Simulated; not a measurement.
## G0W0 on several functionals: CaZrS3 (Pnma)

One-shot GW is not self-consistent; how far does the start matter for CaZrS3 (Pnma)?

Program: an electronic-structure code. Level of theory: G0W0 on several functionals, plane waves, PAW. Results are calculated unless marked as measured.

In doubt: masses and optical values from hybrid runs of this build are listed as unsure (steps 3, 4), which bears on the screening that GW takes from such a start.

## (1) Set-up

The structure is orthorhombic, space group Pnma (No. 62). Conventional cell: a = 7.082 Å, b = 9.662 Å, c = 6.588 Å, α = 90.00°, β = 90.00°, γ = 90.00°. Ca has 8 S at 2.83 to 3.42 Å nearest. Zr has 6 S at 2.56 to 2.58 Å nearest. Nearest to S lie 2 Zr at 2.56 to 2.58 Å and 3 Ca at 2.87 to 3.42 Å. S has 2 Zr at 2.56 Å and 2 Ca at 2.83 to 2.84 Å nearest. Farther neighbours and most contacts between anions are not listed.

The cell and positions are those that the Materials Project relaxed with its own functionals (PBE, PBE+U or r2SCAN), kept fixed. The default PAW set here is soft_2. Its files were made with PBE.

## (2) G0W0 on LDA

G0W0 replaces the xc potential by the self-energy, built once from these orbitals. Only a window of levels is corrected, while the sums run over the empty bands that the input names.

This step: G0W0 on LDA, plane waves, PAW.

File input.yaml:

```yaml
crystal:
  lattice:
    - [7.082334, 0.0, 0.0]
    - [0.0, 9.662054, 0.0]
    - [0.0, 0.0, 6.5877]
  atoms:
    - { symbol: Ca, position: [0.09278, 0.25, 0.033387] }
    - { symbol: Ca, position: [0.40722, 0.75, 0.533387] }
    - { symbol: Ca, position: [0.59278, 0.25, 0.466613] }
    - { symbol: Ca, position: [0.90722, 0.75, 0.966613] }
    - { symbol: Zr, position: [0.0, 0.0, 0.5] }
    - { symbol: Zr, position: [0.5, 0.0, 0.0] }
    - { symbol: Zr, position: [0.5, 0.5, 0.0] }
    - { symbol: Zr, position: [0.0, 0.5, 0.5] }
    - { symbol: S, position: [0.190566, 0.56411, 0.816615] }
    - { symbol: S, position: [0.309434, 0.43589, 0.316615] }
    - { symbol: S, position: [0.690566, 0.93589, 0.683385] }
    - { symbol: S, position: [0.809434, 0.06411, 0.183385] }
    - { symbol: S, position: [0.809434, 0.43589, 0.183385] }
    - { symbol: S, position: [0.690566, 0.56411, 0.683385] }
    - { symbol: S, position: [0.309434, 0.06411, 0.316615] }
    - { symbol: S, position: [0.190566, 0.93589, 0.816615] }
    - { symbol: S, position: [0.965508, 0.25, 0.625417] }
    - { symbol: S, position: [0.534492, 0.75, 0.125417] }
    - { symbol: S, position: [0.465508, 0.25, 0.874583] }
    - { symbol: S, position: [0.034492, 0.75, 0.374583] }
kpoints:
  mp_grid: { grid: [2, 2, 2] }
hamiltonian:
  xc: lda
scf:
  occupations: { method: fixed }
gw:
  n_empty_bands: 406
  ecut_chi: 54
  qp_bands: [v4, c4]
  qp_kpoints: band_edges
  screening: { model: contour_deformation }
```

The run is started by

```sh
$ dft run input.yaml --threads 24 --pin off --max-ram 82944MiB --backend cuda --events-out ev --progress --plain --runs-dir out --devices 1 --max-vram 78GiB
```

Numbers of over 12 decimals in the logs are rounded to 6 here.

What it wrote:

```text
GPUs: using 1 of 1 available (devices: 1).
Engine: dft, aarch64-unknown-linux-gnu
Pseudopotentials: kind: paw
Pseudopotential: Ca, paw, valence charge 10, recommended cutoff 420 eV (normal), Ca.paw
Pseudopotential: Zr, paw, valence charge 12, recommended cutoff 420 eV (normal), Zr.paw
Pseudopotential: S, paw, valence charge 6, recommended cutoff 420 eV (normal), S.paw
Functional definition: SPW92
  exchange = slater_x
  correlation = pw_c
[...]
Crystal: 20 atoms, lattice volume = 450.796 Å³
Basis set: ecut = 420 eV, 8793 PW (Γ)
Bands: 100, of which v1, the nominal top of the filled ones, is band 80 counted from 1 (79 counted from 0)
Symmetry: 8 space group operations
Space group: Pnma (ITA 62), of the structure as read, at distance tolerance 7.7e-5 Å
k-points: 8
Non-local potential: Ca, projectors of the file, l = 0: 3, l = 1: 2, l = 2: 2
Non-local potential: Zr, projectors of the file, l = 0: 3, l = 1: 2, l = 2: 2, l = 3: 2
Non-local potential: S, projectors of the file, l = 0: 2, l = 1: 2, l = 2: 2
PAW form: soft (Blöchl's): semilocal exchange-correlation on the pseudo side does not see the compensation charge
PAW frozen core: Ca, regenerated for the run's functional, and the local potential with it (the file was generated under x = pbe(κ = 0.804, μ = 0.219515), c = pbe(β = 0.066725))
PAW frozen core: Zr, regenerated for the run's functional, and the local potential with it (the file was generated under x = pbe(κ = 0.804, μ = 0.219515), c = pbe(β = 0.066725))
PAW frozen core: S, regenerated for the run's functional, and the local potential with it (the file was generated under x = pbe(κ = 0.804, μ = 0.219515), c = pbe(β = 0.066725))
PAW one-centre angular grid: Ca, 110 points (default); XC on 64 Gauss nodes
PAW one-centre angular grid: Zr, 590 points (default); XC on 64 Gauss nodes
PAW one-centre angular grid: S, 110 points (default); XC on 64 Gauss nodes
Initial density: superposition of atomic densities (neutral atoms: chi_scale 0, normalization atom), corrected by the library's trained network
Initial wavefunctions: pseudopotential atomic-orbital guess
[...]
Functional: x = slater, c = lda
SCF iter   1: F=—  HF=-33870.812834 eV  |F-HF|=—  |Δ(HF+E_count)|=         —  Δρ=6.45e-3  dr2=2.43e-1  ethr=1.77e-3  ⟨swp⟩=5.4  Hψ=2887  notcnv=0  defer=120
preconditioner: auto → Resta (q_TF=auto, 2.296 Å⁻¹)  ε∞=6.3  [insulator: Δε(μ)=0.983 eV  Ē_g=7.453 eV  n_scr=94 (ndim 8)  ℏωp=17.1 eV  f_vac=0.000  ε∞_Penn≈6.3]
SCF iter   2: F=—  HF=-33870.765007 eV  |F-HF|=—  |Δ(HF+E_count)|=   4.78e-2  Δρ=3.03e-3  dr2=2.98e-2  ethr=1.52e-4  ⟨swp⟩=2.1  Hψ=1225  notcnv=0  defer=140
SCF iter   3: F=—  HF=-33870.758944 eV  |F-HF|=—  |Δ(HF+E_count)|=   6.06e-3  Δρ=1.23e-3  dr2=5.94e-3  ethr=1.86e-5  ⟨swp⟩=1.5  Hψ=724  notcnv=0  defer=140
SCF iter   4: F=—  HF=-33870.757866 eV  |F-HF|=—  |Δ(HF+E_count)|=   1.08e-3  Δρ=1.42e-4  dr2=6.54e-5  ethr=3.71e-6  ⟨swp⟩=2.0  Hψ=946  notcnv=0  defer=127
SCF iter   5: F=—  HF=-33870.757889 eV  |F-HF|=—  |Δ(HF+E_count)|=   2.36e-5  Δρ=2.58e-5  dr2=4.98e-6  ethr=4.09e-8  ⟨swp⟩=2.0  Hψ=1182  notcnv=0  defer=92
SCF iter   6: F=—  HF=-33870.757890 eV  |F-HF|=—  |Δ(HF+E_count)|=   3.31e-7  Δρ=6.98e-6  dr2=2.60e-7  ethr=3.11e-9  ⟨swp⟩=2.0  Hψ=1192  notcnv=0  defer=92
SCF iter   7: F=-33870.757890 eV  HF=-33870.757890 eV  |F-HF|=4.45e-9  |Δ(HF+E_count)|=   3.35e-8  Δρ=1.55e-6  dr2=1.86e-8  ethr=6.25e-11  ⟨swp⟩=14.1  Hψ=3610  notcnv=0
SCF 1 converged in 7 iterations: F = -33870.757890 eV  dr2 = 1.86e-8
  greatest PAW one-centre occupation: 0.997 electrons in one spin orbital (limit 2), on the Zr atom at site 6 (counted from 0), in its partial waves of l = 0
[...]
NSCF: frozen V_eff on 8 k-points
the band table was solved once the SCF had ended and its energy, with any forces and stress, was formed, with the checks that follow a solve (3093 applications of the Hamiltonian). They found nothing against the state; the energy, forces and stress were not computed again (output.eigenvalues in the input reference)
[...]
NSCF: frozen V_eff on 8 k-points
G₀W₀ screening: q 1/8
[... further progress lines ...]
SCF converged after 7 iterations
[...]
0    84      8.1035    -9.9164    -4.7058   -15.5950  0.7331     9.1233     9.0762  root
     1    77      6.0792   -17.3548     2.3171   -15.0953  0.7234     6.1367     6.1369  root
     1    78      6.0792   -17.3548     2.3171   -15.0953  0.7234     6.1367     6.1369  root
     1    79      6.1146   -17.4342     2.5360   -14.8904  0.7194     6.1068     6.1068  root
     1    80      6.1146   -17.4342     2.5360   -14.8904  0.7194     6.1068     6.1068  root
     1    81      8.5750    -9.3760    -4.7660   -15.0924  0.7317     9.5727     9.5254  root
     1    82      8.5750    -9.3760    -4.7660   -15.0924  0.7317     9.5727     9.5254  root
     1    83      8.7531   -10.4545    -4.3958   -15.7652  0.7266     9.7098     9.6679  root
     1    84      8.7531   -10.4545    -4.3958   -15.7652  0.7266     9.7098     9.6679  root
     2    77      6.3382   -17.9403     2.4064   -15.5934  0.7283     6.3976     6.3977  root
     2    78      6.3382   -17.9403     2.4064   -15.5934  0.7283     6.3976     6.3977  root
     2    79      6.3399   -17.6830     2.3199   -15.4168  0.7286     6.3936     6.3937  root
     2    80      6.3399   -17.6830     2.3199   -15.4168  0.7286     6.3936     6.3937  root
     2    81      7.9433    -9.7046    -4.7067   -15.3760  0.7349     8.9547     8.9081  root
     2    82      7.9433    -9.7046    -4.7067   -15.3760  0.7349     8.9547     8.9081  root
     2    83      8.5042   -10.2949    -4.4337   -15.6748  0.7309     9.4952     9.4505  root
     2    84      8.5042   -10.2949    -4.4337   -15.6748  0.7309     9.4952     9.4505  root
     3    77      6.2471   -17.7064     2.5536   -15.1745  0.7217     6.2688     6.2689  root
     3    78      6.2471   -17.7064     2.5536   -15.1745  0.7217     6.2688     6.2689  root
     3    79      6.3273   -17.3651     2.4260   -14.9769  0.7227     6.3652     6.3653  root
     3    80      6.3273   -17.3651     2.4260   -14.9769  0.7227     6.3652     6.3653  root
     3    81      8.7072    -9.5512    -4.8319   -15.3441  0.7276     9.7194     9.6683  root
     3    82      8.7072    -9.5512    -4.8319   -15.3441  0.7276     9.7194     9.6683  root
     3    83      8.7749    -9.6359    -4.8206   -15.4055  0.7267     9.7731     9.7239  root
[...]
7    77      6.1090   -17.3441     2.4862   -14.8881  0.7184     6.1391     6.1391  root
     7    78      6.1090   -17.3441     2.4862   -14.8881  0.7184     6.1391     6.1391  root
     7    79      6.1090   -17.3441     2.4862   -14.8881  0.7184     6.1391     6.1391  root
     7    80      6.1090   -17.3441     2.4862   -14.8881  0.7184     6.1391     6.1391  root
     7    81      8.4521   -10.1849    -4.4044   -15.5142  0.7316     9.4178     9.3771  root
     7    82      8.4521   -10.1849    -4.4044   -15.5142  0.7316     9.4178     9.3771  root
     7    83      8.4521   -10.1849    -4.4044   -15.5142  0.7316     9.4178     9.3771  root
     7    84      8.4521   -10.1849    -4.4044   -15.5142  0.7316     9.4178     9.3771  root
```

Wall time 6.3 s (1 × NVIDIA GB200 (shared by 2 runs) with 24 threads of Arm Neoverse V2, shared host); peak memory 2.3 GiB; 19 s of CPU time.

The column dr2 measures how far the density is from self-consistency, as an energy; F and HF (Harris–Foulkes) agree once it is small.

This step gave:

```yaml
bands_summed: 486
rpa_eps_infinity_on_this_mesh_eigenvalues: 11.66, 12.03, 14.76
plane_waves_in_the_screening_matrix: 393
q_points_in_the_mesh: 8
g0w0_gap_on_the_mesh: 1.955 eV
k_of_the_valence_top: 0, 0, 0
k_of_the_conduction_bottom: 0, 0, 0
starting_gap_on_the_mesh: 1.092 eV
z_at_the_valence_top: 0.7342
z_at_the_conduction_bottom: 0.7381
least_direct_g0w0_gap_on_the_computed_points: 1.955 eV
```

The gap on the mesh goes from 1.09 eV to 1.95 eV, a correction of +0.86 eV. Between the two edge states, bare exchange in place of the xc potential would open the gap by 7.56 eV, and correlation takes back 6.69 eV.

## (3) G0W0 on HSE06

One-shot GW remembers its start. Another functional's orbitals and levels show by how much.

This step: G0W0 on HSE06, plane waves, PAW.

input.yaml: that of step 2 with these lines changed.

```diff
@@ -29,3 +29,3 @@
 hamiltonian:
-  xc: lda
+  xc: hse06
 scf:
```

What it wrote:

```text
GPUs: using 1 of 1 available (devices: 1).
[...]
davidson cushion auto → on  (no smearing: the cushion is to keep the highest requested band from converging to the state above it; pin scf.eigensolver.cushion to override)
[...]
Crystal: 20 atoms, lattice volume = 450.796 Å³
Basis set: ecut = 420 eV, 8793 PW (Γ)
Bands: 100, of which v1, the nominal top of the filled ones, is band 80 counted from 1 (79 counted from 0)
Symmetry: 8 space group operations
[...]
k-points: 8
[...]
SCF iter   1: F=—  HF=-34862.715386 eV  |F-HF|=—  |Δ(HF+E_count)|=         —  Δρ=1.60e-3  dr2=1.01e-2  ethr=1.77e-3  ⟨swp⟩=14.2  Hψ=4148  notcnv=0
[...]
SCF iter   2: F=—  HF=-34862.721043 eV  |F-HF|=—  |Δ(HF+E_count)|=   5.66e-3  Δρ=6.37e-4  dr2=1.22e-3  ethr=6.30e-6  ⟨swp⟩=7.6  Hψ=3059  notcnv=0  defer=1
[...]
SCF iter   4: F=-34862.722172 eV  HF=-34862.722193 eV  |F-HF|=2.17e-5  |Δ(HF+E_count)|=   2.74e-4  Δρ=1.40e-4  dr2=1.20e-4  ethr=3.22e-7  ⟨swp⟩=4.0  Hψ=2257  notcnv=0
SCF 1 stopped early in 4 iterations: F = -34862.722172 eV  dr2 = 1.20e-4
[...]
Exchange kernel: α = 0.2500, screened, ω = 0.2079 Å⁻¹, Wigner–Seitz truncation, v(0) = 1022.5349 eV·Å³, q-mesh 2×2×2, nearest image of the exchange supercell L = 13.18 Å, pair-density grid 36×48×36, without the augmentation charges, whose exchange is taken in its separable form by FFT convolution over the k-point mesh (sized by the pseudopotential files, 48×72×45 at the most), smooth part of the exact exchange by density-matrix convolution in up to 6.90 GiB of GPU memory as planned if the GPU has room (build and FFT work areas not counted)
Frozen-core exchange: fock
[...]
hybrid outer 1: dexx = +8.606e-2 eV, tail = 1.04e-4 eV
[...]
SCF 3 converged in 4 iterations: F = -34883.455363 eV  dr2 = 2.19e-8
hybrid outer 2: dexx = +2.522e-6 eV, tail = 6.97e-8 eV, Δε = 2.22e-3 eV (about 6.17e-5 eV left of the loop's levels)
[...]
0    84      8.7781    -9.4725    -4.4274   -14.4131  0.7720     9.2961     9.2913  root
     1    77      5.7495   -17.4711     2.2415   -15.4567  0.7664     5.9757     5.9765  root
     1    78      5.7495   -17.4711     2.2415   -15.4567  0.7664     5.9757     5.9765  root
     1    79      5.7517   -17.5807     2.4367   -15.3454  0.7629     5.9523     5.9530  root
     1    80      5.7517   -17.5807     2.4367   -15.3454  0.7629     5.9523     5.9530  root
     1    81      9.2931    -9.0665    -4.3995   -13.9609  0.7717     9.7929     9.7881  root
     1    82      9.2931    -9.0665    -4.3995   -13.9609  0.7717     9.7929     9.7881  root
     1    83      9.3976   -10.0181    -4.1529   -14.7037  0.7684     9.9358     9.9302  root
[...]
7    81      9.0917    -9.7500    -4.1453   -14.4230  0.7725     9.6245     9.6193  root
     7    82      9.0917    -9.7500    -4.1453   -14.4230  0.7725     9.6245     9.6193  root
     7    83      9.0917    -9.7500    -4.1453   -14.4230  0.7725     9.6245     9.6193  root
     7    84      9.0917    -9.7500    -4.1453   -14.4230  0.7725     9.6245     9.6193  root
```

The job ended after 32 s (1 × NVIDIA GB200 (shared by 2 runs) with 24 threads; peak memory 3.1 GiB; 2.1 min of CPU time).

This step gave:

```
bands summed                                 : 486
RPA ε∞ on this mesh (eigenvalues)            : 6.908, 7.048, 7.892
plane waves in the screening matrix          : 393
q-points in the mesh                         : 8
G0W0 gap on the mesh                         : 2.272 eV
k of the valence top                         : 0, 0, 0
k of the conduction bottom                   : 0, 0, 0
starting gap on the mesh                     : 2.016 eV
Z at the valence top                         : 0.7744
Z at the conduction bottom                   : 0.7773
least direct G0W0 gap on the computed points : 2.272 eV
```

Against the run with 2×2×2 mesh, 406 empty bands, screening to 54 eV on LDA, the gap moves by +0.32 eV, while the start moved by +0.92 eV.

## (4) G0W0 on PBE0

This step: G0W0 on PBE0, plane waves, PAW.

input.yaml: that of step 3 with these lines changed.

```diff
@@ -29,3 +29,3 @@
 hamiltonian:
-  xc: hse06
+  xc: pbe0
 scf:
```

What it wrote:

```text
GPUs: using 1 of 1 available (devices: 1).
[...]
Crystal: 20 atoms, lattice volume = 450.796 Å³
Basis set: ecut = 420 eV, 8793 PW (Γ)
Bands: 100, of which v1, the nominal top of the filled ones, is band 80 counted from 1 (79 counted from 0)
Symmetry: 8 space group operations
[...]
k-points: 8
[...]
1    81      9.6440    -9.0382    -4.2545   -13.5646  0.7900     9.9169     9.9158  root
     1    82      9.6440    -9.0382    -4.2545   -13.5646  0.7900     9.9169     9.9158  root
     1    83      9.7449    -9.9702    -4.0261   -14.3055  0.7873    10.0554    10.0540  root
[...]
7    81      9.4355    -9.7069    -4.0207   -14.0311  0.7907     9.7401     9.7389  root
     7    82      9.4355    -9.7069    -4.0207   -14.0311  0.7907     9.7401     9.7389  root
     7    83      9.4355    -9.7069    -4.0207   -14.0311  0.7907     9.7401     9.7389  root
     7    84      9.4355    -9.7069    -4.0207   -14.0311  0.7907     9.7401     9.7389  root
```

It took 32 s on 1 × NVIDIA GB200 (shared by 2 runs) with 24 threads; peak memory 3.3 GiB.

This step gave:

```
bands summed                                 : 486
RPA ε∞ on this mesh (eigenvalues)            : 5.987, 6.133, 6.700
plane waves in the screening matrix          : 393
G0W0 gap on the mesh                         : 2.481 eV
k of the valence top                         : 0, 0, 0
k of the conduction bottom                   : 0, 0, 0
starting gap on the mesh                     : 2.691 eV
least direct G0W0 gap on the computed points : 2.481 eV
```

Against the run with 2×2×2 mesh, 406 empty bands, screening to 54 eV on HSE06, the gap moves by +0.21 eV, while the start moved by +0.68 eV.

## (5) The starts together

All on the 2×2×2 mesh with 406 empty bands and screening to 54 eV. Times are wall times on 1 × NVIDIA GB200 (shared by 2 runs) with 24 threads of Arm Neoverse V2, shared host, good to a factor of about two.

```
start  starting gap (eV)  shift (eV)  G0W0 gap (eV)  RPA ε∞ (harmonic mean)  Z (valence, conduction)   time
  LDA               1.09       +0.86           1.95                   12.68               0.73, 0.74  6.3 s
HSE06               2.02       +0.26           2.27                    7.26               0.77, 0.78   32 s
 PBE0               2.69       −0.21           2.48                    6.26               0.79, 0.79   32 s
```

The parts of the quasiparticle energy at the two band edges (eV; QP = start + Σx + Σc − Vxc):

```
  run               edge  start      Σx     Σc     Vxc     Z    QP
  LDA        valence top   6.74  -17.96   2.27  -15.77  0.73  6.82
  LDA  conduction bottom   7.83   -9.96  -4.43  -15.33  0.74  8.78
HSE06        valence top   6.43  -18.07   2.21  -16.13  0.77  6.69
HSE06  conduction bottom   8.44   -9.53  -4.15  -14.20  0.78  8.97
 PBE0        valence top   6.08  -18.09   2.12  -16.48  0.79  6.60
 PBE0  conduction bottom   8.77   -9.50  -4.02  -13.82  0.79  9.08
```

For a hybrid start, Vxc holds its share of exact exchange.

## (6) Results

| Item | Value |
| --- | --- |
| G0W0@LDA | 1.95 eV (start 1.09 eV) |
| G0W0@HSE06 | 2.27 eV (start 2.02 eV) |
| G0W0@PBE0 | 2.48 eV (start 2.69 eV) |
| known limits | not at the basis limit; no spin-orbit coupling; coarse k mesh |

**Reading.** The starting gaps span 1.60 eV and the G0W0 gaps 0.53 eV. Between LDA and PBE0, 0.53 eV of the 1.60 eV survives, 33 %. PBE0 screens less than LDA (ε∞ 6.26 against 12.68). Of the 0.53 eV by which its G0W0 gap is higher, the correlation part gives +0.55 eV, and exchange with the one-particle terms, which follow the orbitals, −0.02 eV. On PBE0 the correction is negative: that start lies above its own G0W0 value. The smallest correction, −0.21 eV, is on PBE0, the start nearest to reproducing itself, though another is as near within the errors. Bands and cutoff are finite, so the gap is not at the basis limit. The miss can reach some tenths of an eV and take either sign; the mesh is an error of its own. The 2×2×2 mesh is coarse for this cell (its supercell is 13 Å along the shortest edge). The RPA ε∞ on it, from the LDA start, is 11.66, 12.03 and 14.76; such meshes misread the long-range screening, most where the gap is narrow. The program warns that the mesh is coarse for exact exchange, which bears on the hybrid start's gap. The many-body steps are scalar-relativistic: spin-orbit coupling is not in them.

[Paths, hosts, dates, memory and timing lines, banners, echoed tables and standing remarks are left out of the program output.]

[Logs are printed without paths, hosts, clocks, repeated set-up lines and the standing remarks that a program may print on its own settings, such as how far it seeks lower states.]

[Runs of the session that timed out or met a known fault of the program may be left out.]

[Cells called generated may have been cut or substituted from an entry of the Crystallography Open Database or the Materials Project.]

[Hosts, paths, dates, database ids (printed as entryN), source tags and the programs' standing remarks are cut or masked in the printed files.]
